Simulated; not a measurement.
# AlAs: band edges, effective masses and transport

Wanted: the gap, valleys, effective masses and constant-relaxation-time transport of AlAs.

Calculated with an electronic-structure code; DFT PBE, scalar-relativistic, plane waves, norm-conserving pseudopotentials.

### Step 1. The structure

The structure is cubic, space group F-43m (No. 216). Conventional cell: a = 5.661 Å, b = 5.661 Å, c = 5.661 Å, α = 90.00°, β = 90.00°, γ = 90.00°. Nearest to Al lie 4 As at 2.45 Å. Nearest to As lie 4 Al at 2.45 Å. Farther neighbours are not listed.

### Step 2. A first look on a coarse mesh

A coarse mesh with broad smearing shows cheaply whether there is a gap and how far the cell is from rest. The later settings follow from it.

input.yaml reads:

```yaml
crystal:
  lattice:
    - [0.0, 2.8304, 2.8304]
    - [2.8304, 0.0, 2.8304]
    - [2.8304, 2.8304, 0.0]
  atoms:
    - { symbol: Al, position: [0.0, 0.0, 0.0] }
    - { symbol: As, position: [0.75, 0.75, 0.75] }
kpoints:
  mp_grid: { grid: [6, 6, 6] }
hamiltonian:
  xc: pbe
  pseudopotentials: { kind: nc }
scf:
  occupations: { method: gaussian, width: 0.05 }
output:
  forces: true
  stress: true
  eigenvalues: true
```

Started as:

```console
dft run input.yaml --threads 4 --pin off --max-ram 9216MiB --backend cpu --events-out ev --progress --plain --runs-dir out
```

Numbers of over 12 decimals in the logs are rounded to 6 here.

The log of the run:

```text
Engine: dft, aarch64-unknown-linux-gnu
Pseudopotentials: kind: nc
Pseudopotential: Al, nc, valence charge 3, recommended cutoff 544.227725 eV (normal), Al.nc.paw
Pseudopotential: As, nc, valence charge 15, recommended cutoff 1142.878222 eV (normal), As.nc.paw
Functional definition: PBE
  parameter kappa = 0.804
  parameter beta = 0.066725
  exchange = pbe_x(kappa = kappa, mu = beta*pi^2/3)
  correlation = pbe_c(beta = beta)
Crystal: 2 atoms, lattice volume = 45.350 Å³
Basis set: ecut = 1142.878222 eV, 3943 PW (Γ), exchange–correlation on 90×90×90 points (8 copies of the dense FFT grid, shifted against one another)
Bands: 13, of which v1, the nominal top of the filled ones, is band 9 counted from 1 (8 counted from 0)
Symmetry: 24 space group operations
Space group: F-43m (ITA 216), of the structure as read, at distance tolerance 3.6e-5 Å
k-points: 16 of 216 (time reversal used)
Non-local potential: Al, projectors of the file, l = 0: 2, l = 1: 2, l = 2: 2
Non-local potential: As, projectors of the file, l = 0: 2, l = 1: 2, l = 2: 2
Initial density: superposition of atomic densities (chi_scale 0.1, normalization cell, long waves kept (reshape's long-wave potential 0.00 eV rms))
Initial wavefunctions: pseudopotential atomic-orbital guess
Functional: x = pbe(κ = 0.804, μ = 0.219515), c = pbe(β = 0.066725)
SCF iter   1: F=—  HF=-3054.596874 eV  |F-HF|=—  |Δ(HF+E_count)|=         —  Δρ=3.70e-2  dr2=6.54e-1  ethr=3.10e-3  ⟨swp⟩=6.3  Hψ=1400  notcnv=0
preconditioner: auto → none  [insulator: Δε(μ)=1.791 eV  Ē_g=10.089 eV  σ=0.050 eV  W_gap=1.00  n_scr=14 (ndim 8)  ℏωp=15.6 eV  f_vac=0.000  D(μ)=0.00/eV (n_scr^D=0)  ε∞_Penn≈3.4]
SCF iter   2: F=—  HF=-3054.473661 eV  |F-HF|=—  |Δ(HF+E_count)|=   1.23e-1  Δρ=1.67e-2  dr2=9.61e-2  ethr=3.10e-3  ⟨swp⟩=2.1  Hψ=398  notcnv=0
SCF iter   3: F=—  HF=-3054.466730 eV  |F-HF|=—  |Δ(HF+E_count)|=   6.93e-3  Δρ=4.17e-3  dr2=7.28e-3  ethr=5.34e-4  ⟨swp⟩=3.0  Hψ=413  notcnv=0
SCF iter   4: F=—  HF=-3054.465677 eV  |F-HF|=—  |Δ(HF+E_count)|=   1.05e-3  Δρ=9.04e-4  dr2=1.13e-4  ethr=4.04e-5  ⟨swp⟩=2.0  Hψ=266  notcnv=0
SCF iter   5: F=—  HF=-3054.465726 eV  |F-HF|=—  |Δ(HF+E_count)|=   4.85e-5  Δρ=7.16e-5  dr2=1.53e-6  ethr=6.27e-7  ⟨swp⟩=3.0  Hψ=371  notcnv=0
SCF iter   6: F=—  HF=-3054.465658 eV  |F-HF|=—  |Δ(HF+E_count)|=   6.77e-5  Δρ=1.08e-5  dr2=3.93e-8  ethr=5.56e-10  ⟨swp⟩=8.6  Hψ=1228  notcnv=0
SCF iter   7: F=-3054.465658 eV  HF=-3054.465658 eV  |F-HF|=3.96e-10  |Δ(HF+E_count)|=   2.13e-8  Δρ=1.57e-6  dr2=5.87e-10  ethr=2.18e-10  ⟨swp⟩=3.0  Hψ=730  notcnv=0
SCF 1 converged in 7 iterations: F = -3054.465658 eV  dr2 = 5.87e-10
SCF converged after 7 iterations
Free energy (F): -3054.465658 eV
Harris-Foulkes:  -3054.465658 eV  (|F-HF|=3.96e-10)
Internal energy: -3054.465658 eV  (E = F + TS)
E sigma→0 (E₀):  -3054.465658 eV
Fermi energy:    7.222514 eV
--- Per-component energies (eV) ---
  E_band       = -264.754839
  E_kinetic    = 2095.700887
  E_local      = -2812.404506  (includes V_loc(G=0)·N_el)
  E_nonlocal   = -1119.828425
  E_hartree    = 1019.372173
  E_xc         = -780.969729
  E_vxc        = -466.967451  (∫ρ·V_xc dr)
  E_ewald      = -1456.336059
  E_smearing   = -0.000000  (= −TS)
  E_closure    = 0.000000  (closes the sum)
  Σ components = -3054.465658   (vs F -3054.465658, Δ=0.00e0)
--- Forces (eV/Å), atoms counted from 1 ---
  atom   1  Al    -0.00000000     0.00000000     0.00000000
  atom   2  As     0.00000000    -0.00000000    -0.00000000
  max |Σ_I F_I| component: 7.40e-17 eV/Å
--- Stress (GPa, compression-positive) ---
        2.611115      -0.000000      -0.000000
        0.000000       2.611115       0.000000
       -0.000000       0.000000       2.611115
  P = ⅓ Tr σ = 2.6111 GPa (26.111 kbar)
--- Band table (eV; the first three rows and the last of 16) ---
  k-point 0: bands = [... 5 lower, -5.3660, 6.5028, 6.5028, 6.5028, 8.5458, 10.7979, 10.7979, 10.7979]
  k-point 1: bands = [... 5 lower, -5.0981, 4.4066, 6.2402, 6.2402, 9.3230, 11.2341, 11.2341, 11.6980]
  k-point 2: bands = [... 5 lower, -4.4202, 2.0132, 5.8403, 5.8403, 8.8688, 11.3731, 11.3731, 14.0024]
  k-point 15: bands = [... 5 lower, -3.3759, 1.3123, 3.5715, 3.8180, 9.6777, 10.6232, 13.6309, 14.3417]
```

The job ended after 1.1 s (4 threads of Arm Neoverse V1, shared host; peak memory 0.32 GiB).

This step gave:

* free energy: -3054.4657 eV
* pressure: 2.611 GPa
* energy per atom: -1527.2328 eV
* volume per atom: 22.67 Å³
* VBM k: 0, 0, 0
* CBM k: 0, -0.5, -0.5
* gap on the ground-state mesh: 1.439 eV
* direct gap on the ground-state mesh: 2.043 eV

The cell starts compressed (2.6 GPa), and the mesh shows a gap of 1.44 eV.

### Step 3. Run at the given cell

The cell keeps its given size, so that the results do not carry the functional's error in volume. Symmetry or small forces leave the ions in place.

input.yaml, the sections that differ from step 2:

```yaml
kpoints:
  mp_grid: { grid: [8, 8, 8] }
scf:
  occupations: { method: gaussian, width: 0.02 }
output:
  forces: true
  stress: true
  eigenvalues: true
  populations: true
  write_density: true
  write_potential: true
  elf: true
  volumetric_format: npy
# crystal, hamiltonian: as in step 2
```

The log of the run:

```text
[...]
Crystal: 2 atoms, lattice volume = 45.350 Å³
Basis set: ecut = 1142.878222 eV, 3943 PW (Γ), exchange–correlation on 90×90×90 points (8 copies of the dense FFT grid, shifted against one another)
Bands: 13, of which v1, the nominal top of the filled ones, is band 9 counted from 1 (8 counted from 0)
Symmetry: 24 space group operations
[...]
k-points: 29 of 512 (time reversal used)
[...]
SCF iter   1: F=—  HF=-3054.605087 eV  |F-HF|=—  |Δ(HF+E_count)|=         —  Δρ=3.68e-2  dr2=6.45e-1  ethr=3.10e-3  ⟨swp⟩=6.1  Hψ=2534  notcnv=0
[...]
SCF iter   7: F=-3054.476113 eV  HF=-3054.476113 eV  |F-HF|=1.66e-10  |Δ(HF+E_count)|=   2.24e-8  Δρ=1.38e-6  dr2=5.03e-10  ethr=2.09e-10  ⟨swp⟩=6.7  Hψ=2185  notcnv=0
SCF 1 converged in 7 iterations: F = -3054.476113 eV  dr2 = 5.03e-10
SCF converged after 7 iterations
Free energy (F): -3054.476113 eV
[...]
Internal energy: -3054.476113 eV  (E = F + TS)
E sigma→0 (E₀):  -3054.476113 eV
Fermi energy:    7.218982 eV
[...]
--- Stress (GPa, compression-positive) ---
        2.593860       0.000000      -0.000000
       -0.000000       2.593860       0.000000
       -0.000000       0.000000       2.593860
  P = ⅓ Tr σ = 2.5939 GPa (25.939 kbar)
--- Band table (eV; the first three rows and the last of 29) ---
  k-point 0: bands = [... 5 lower, -5.3711, 6.4977, 6.4977, 6.4977, 8.5416, 10.7964, 10.7964, 10.7964]
  k-point 1: bands = [... 5 lower, -5.2184, 5.0714, 6.3370, 6.3370, 9.2892, 11.0783, 11.0783, 11.1998]
  k-point 2: bands = [... 5 lower, -4.7948, 3.1145, 6.0198, 6.0198, 9.1133, 11.4202, 11.4202, 12.9489]
  k-point 28: bands = [... 5 lower, -3.3746, 1.4139, 3.3261, 3.6799, 10.8305, 12.1437, 12.2088, 12.5692]
--- Löwdin populations: 2 sites ---
  site symbol       q [e]
     0     Al      2.6730
     1     As     15.2736
  spilling = 0.002962 (of n_electrons = 18.000000)
```

Wall time 2.6 s (4 threads); peak memory 0.38 GiB; 9.9 s of CPU time.

Numbers from this step:

| Quantity | Value |
| --- | --- |
| free energy | -3054.4761 eV |
| pressure | 2.594 GPa |
| energy per atom | -1527.2381 eV |
| gap on the ground-state mesh | 1.443 eV |
| direct gap on the ground-state mesh | 2.044 eV |

ELF in the ac plane of a cell with a along [110], b along [-110] and c along [001] of the cube at fractional y = 0.000, with atoms of Al and As within 0.2 Å of it. It is the smooth field of the valence electrons, not physical close to the nuclei.

Values, 8 rows by 16 columns, each cell a mean:
```
0.11 0.23 0.33 0.26 0.24 0.31 0.29 0.13 0.11 0.23 0.33 0.26 0.24 0.31 0.29 0.13
0.35 0.25 0.11 0.03 0.03 0.08 0.20 0.33 0.35 0.25 0.11 0.03 0.03 0.08 0.20 0.33
0.11 0.08 0.04 0.03 0.04 0.03 0.06 0.10 0.11 0.08 0.04 0.03 0.04 0.03 0.06 0.10
0.02 0.04 0.14 0.30 0.34 0.19 0.06 0.02 0.02 0.04 0.14 0.30 0.34 0.19 0.06 0.02
0.04 0.22 0.49 0.51 0.50 0.53 0.32 0.07 0.04 0.22 0.49 0.51 0.50 0.53 0.32 0.07
0.22 0.55 0.41 0.32 0.27 0.32 0.60 0.32 0.22 0.55 0.41 0.32 0.27 0.32 0.60 0.32
0.46 0.83 0.61 0.32 0.30 0.45 0.84 0.60 0.46 0.83 0.61 0.32 0.30 0.45 0.84 0.60
0.12 0.67 0.81 0.65 0.59 0.77 0.78 0.28 0.12 0.67 0.81 0.65 0.59 0.77 0.78 0.28
```
Columns run along a (8.0 Å), rows up along c (5.7 Å), edges of the conventional cell, whose origin can differ from the input's. Atoms in or near the plane, at fractional coordinates: Al at (0.50, 0.00), Al at (0.00, 0.00), As at (0.75, 0.25), As at (0.25, 0.25).

Electrostatic potential energy in the ac plane of a cell with a along [110], b along [-110] and c along [001] of the cube at fractional y = 0.000, with atoms of Al and As within 0.2 Å of it. With pseudopotentials it is smooth inside the atoms' cores, unlike the true potential.

Ten even steps from '_' (-81 eV) to '@' (11 eV), each cell a mean:
```
..==%%@@@@@@@@@@%%**::..==%%@@@@@@@@@@%%**::
**##%%@@@@@@@@@@@@%%****##%%@@@@@@@@@@@@%%**
%%@@@@@@@@@@@@@@@@@@%%%%@@@@@@@@@@@@@@@@@@%%
@@@@@@@@@@@@@@@@@@@@@@@@@@@@@@@@@@@@@@@@@@@@
@@@@@@@@@@@@@@@@@@@@@@@@@@@@@@@@@@@@@@@@@@@@
@@@@@@@@@@@@@@@@@@@@@@@@@@@@@@@@@@@@@@@@@@@@
@@@@@@@@@@@@@@@@@@@@@@@@@@@@@@@@@@@@@@@@@@@@
@@@@@@@@@@@@@@@@@@@@@@@@@@@@@@@@@@@@@@@@@@@@
@@@@@@@@%%%%%%@@@@@@@@@@@@@@@@%%%%%%@@@@@@@@
@@@@@@%%++--==##@@@@@@@@@@@@%%++--==##@@@@@@
@@@@@@##..____++%%@@@@@@@@@@##..____++%%@@@@
@@@@@@##..____==%%@@@@@@@@@@##..____==%%@@@@
%%%%@@%%++::==##%%%%%%%%%%@@%%++::==##%%%%%%
--**%%@@%%%%%%@@%%##==--**%%@@%%%%%%@@%%##==
..--##@@@@@@@@@@%%++....--##@@@@@@@@@@%%++..
```
Columns run along a (8.0 Å; values clipped at the 3rd and 97th percentile), rows up along c (5.7 Å), edges of the conventional cell, whose origin can differ from the input's. Atoms in or near the plane, at fractional coordinates: Al at (0.50, 0.00), Al at (0.00, 0.00), As at (0.75, 0.25), As at (0.25, 0.25).

Valence density in the ac plane of a cell with a along [110], b along [-110] and c along [001] of the cube at fractional y = 0.000, with atoms of Al and As within 0.2 Å of it. It is the smooth field of the valence electrons, not physical close to the nuclei.

Ten steps, logarithmic in the rise over the least value, from '_' (0 e/Å³) to '@' (12 e/Å³), each cell a mean:
```
__..................____..................__
......__________............__________......
......____________..........____________....
....________________......________________..
____________________________________________
____________________________________________
____________________________________________
______....::....____________....::....______
____..::------::..________..::------::..____
____..--**%%##==::..______..--**%%##==::..__
__..::==@@@@@@##--::..__..::==@@@@@@##--::..
..::--==@@@@@@##--::....::--==@@@@@@##--::..
..::--==**%%##==--::::..::--==**%%##==--::::
..::::------------::....::::------------::..
__..::::::::::::::..____..::::::::::::::..__
```
Columns run along a (8.0 Å), rows up along c (5.7 Å), edges of the conventional cell, whose origin can differ from the input's. Atoms in or near the plane, at fractional coordinates: Al at (0.50, 0.00), Al at (0.00, 0.00), As at (0.75, 0.25), As at (0.25, 0.25).

### Step 4. Bands over the whole zone

Transport needs the bands over the whole zone. They are solved at fixed density on 16×16×16 points, with empty bands.

input.yaml, the sections that differ from step 3:

```yaml
kpoints:
  mp_grid: { grid: [8, 8, 8] }
  band_path:
    path:
      - [[0.0, 0.0, 0.0], [-0.5, -0.5, 0.0], [-0.375, -0.375, 0.25]]
      - [[-0.375, 0.0, 0.375], [0.0, 0.0, 0.0], [0.0, 0.0, 0.5], [-0.5, -0.25, 0.25], [-0.5, -0.5, 0.0]]
    npoints: 8
scf:
  occupations: { method: gaussian, width: 0.01 }
  n_extra_bands: 8
output:
  eigenvalues: true
  boltztrap: { nscf_kmesh: [16, 16, 16] }
checkpoint:
  read: start.run
  write: ck
  compress: false
  write_wavefunctions: false
  write_every: 100000
# crystal, hamiltonian: as in step 3
```

The log of the run:

```text
Warning: checkpoint.read: basis.xc_grid differs: saved 2, current 1 (points along each axis for each point of the dense box; where the key is left out runs that use forces, runs that use the stress, dielectric runs by a finite field, finite-displacement phonons, runs of phonons.displacement_patterns under a GGA or a meta-GGA, phonons by method: dfpt, dielectric runs by the response, runs on support functions, runs on [...]
[...]
Crystal: 2 atoms, lattice volume = 45.350 Å³
Basis set: ecut = 1142.878222 eV, 3943 PW (Γ)
Bands: 17, of which v1, the nominal top of the filled ones, is band 9 counted from 1 (8 counted from 0)
Symmetry: 24 space group operations
[...]
k-points: 29 of 512 (time reversal used)
[...]
iter 1 solved again at ethr=1.28e-7 eV; its pass at ethr=3.10e-3 eV (dr2=2.30e-5 eV) is discarded
SCF iter   1: F=—  HF=-3054.476110 eV  |F-HF|=—  |Δ(HF+E_count)|=         —  Δρ=1.87e-6  dr2=7.22e-10  ethr=1.28e-7  ⟨swp⟩=3.7  Hψ=4821  notcnv=0
eigensolver tolerance schedule: the retry pair's looser diagonalisation over-reported the residual by 31843.91 of it (diagonalisation noise at an unbounded share of the residual, at the tolerance the schedule requests for it); recorded, not acted on — ethr = c·dr2/N_el stays at c = 1.0e-1
[...]
SCF iter   2: F=-3054.476110 eV  HF=-3054.476110 eV  |F-HF|=1.06e-10  |Δ(HF+E_count)|=   1.16e-8  Δρ=5.98e-7  dr2=7.59e-11  ethr=4.01e-12  ⟨swp⟩=5.5  Hψ=2090  notcnv=0
SCF 1 converged in 2 iterations: F = -3054.476110 eV  dr2 = 7.59e-11
NSCF: frozen V_eff on 50 k-points
[...]
SCF converged after 2 iterations
Free energy (F): -3054.476110 eV
[...]
Internal energy: -3054.476110 eV  (E = F + TS)
E sigma→0 (E₀):  -3054.476110 eV
Fermi energy:    7.218983 eV
[...]
--- Band table (eV; the first three rows and the last of 29) ---
  k-point 0: bands = [... 5 lower, -5.3711, 6.4977, 6.4977, 6.4977, 8.5416, 10.7964, 10.7964, 10.7964, ... 4 higher]
  k-point 1: bands = [... 5 lower, -5.2184, 5.0714, 6.3370, 6.3370, 9.2892, 11.0783, 11.0783, 11.1998, ... 4 higher]
  k-point 2: bands = [... 5 lower, -4.7948, 3.1145, 6.0198, 6.0198, 9.1133, 11.4202, 11.4202, 12.9489, ... 4 higher]
  k-point 28: bands = [... 5 lower, -3.3746, 1.4139, 3.3261, 3.6799, 10.8305, 12.1437, 12.2088, 12.5692, ... 4 higher]
```

It took 11 s on 4 threads; peak memory 0.48 GiB.

The electronic bands at the labelled points (eV, zero at the Fermi level of the run; v1 is the highest filled band, c1 the lowest empty one):

```csv
point,v3,v2,v1,c1,c2,c3,c4
Γ,-0.72,-0.72,-0.72,1.32,3.58,3.58,3.58
halfway,-3.93,-2.06,-2.06,1.87,3.06,6.12,6.12
X,-6.15,-2.89,-2.89,0.72,1.58,9.61,9.61
halfway,-6.07,-3.43,-2.79,1.08,2.31,8.82,8.87
U,-5.89,-4.13,-2.52,1.52,4.26,7.46,7.61
jump to K,-5.89,-4.13,-2.52,1.52,4.26,7.46,7.61
halfway,-4.40,-2.71,-1.18,2.99,4.25,4.47,5.21
Γ,-0.72,-0.72,-0.72,1.32,3.58,3.58,3.58
halfway,-4.10,-1.20,-1.20,1.89,4.20,4.20,5.73
L,-6.29,-1.54,-1.54,1.42,3.97,3.97,7.04
halfway,-5.98,-3.41,-2.26,2.95,3.53,5.97,6.93
W,-5.80,-3.89,-3.54,3.61,4.92,4.99,5.35
halfway,-6.00,-3.41,-3.25,1.78,2.69,7.41,8.14
X,-6.15,-2.89,-2.89,0.72,1.58,9.61,9.61
```

The electronic bands as a text plot (rows in eV, shown from -6.3 to 3.6 only):

```
    3.4 |++  +                       +++             ++ ++ +
    3.0 |  ++ ++              +++++                   ++    +
    2.5 |  +++  ++      +   ++     ++                +       +
    2.1 |         +    +                 +++        +         +
    1.7 | +   ++   ++++   ++         +  +   ++++  ++         + ++
    1.3 |+      ++      ++            ++        ++            +
    0.9 |         ++++++                                       ++
    0.5 |
    0.1 |
   -0.3 |
   -0.7 |**                      **********
   -1.1 | ***                   *  **   *  ****
   -1.6 |    *                **     *         ******
   -2.0 |  ** **            **   **      **       ** *
   -2.4 |       **        **       **               * *
   -2.8 |         ********      *                    * **       *
   -3.2 |    *        *       **           *          *  *   ***
   -3.6 |              **        **                    *  ****
   -4.0 |     **         *****              *           ****
   -4.4 |                       *
   -4.8 |       **                           **
   -5.3 |         *           **
   -5.7 |                  ***                 *       ******
   -6.1 |          ********                     *******      ****
         Γ           X  U|K            Γ         L        W     X
```

On this path the gap is indirect, 1.44 eV, with the valence top at Γ and the conduction bottom at X. The least direct gap is 2.04 eV.

(Part 1 of 2 ends here.)

[Launcher and loader lines and one remark on files are left out of these logs.]

[Logs are printed without paths, hosts, clocks, repeated set-up lines and the standing remarks that a program may print on its own settings, such as how far it seeks lower states.]

[Hosts, paths, dates, database ids (printed as entryN), source tags and the programs' standing remarks are cut or masked in the printed files.]
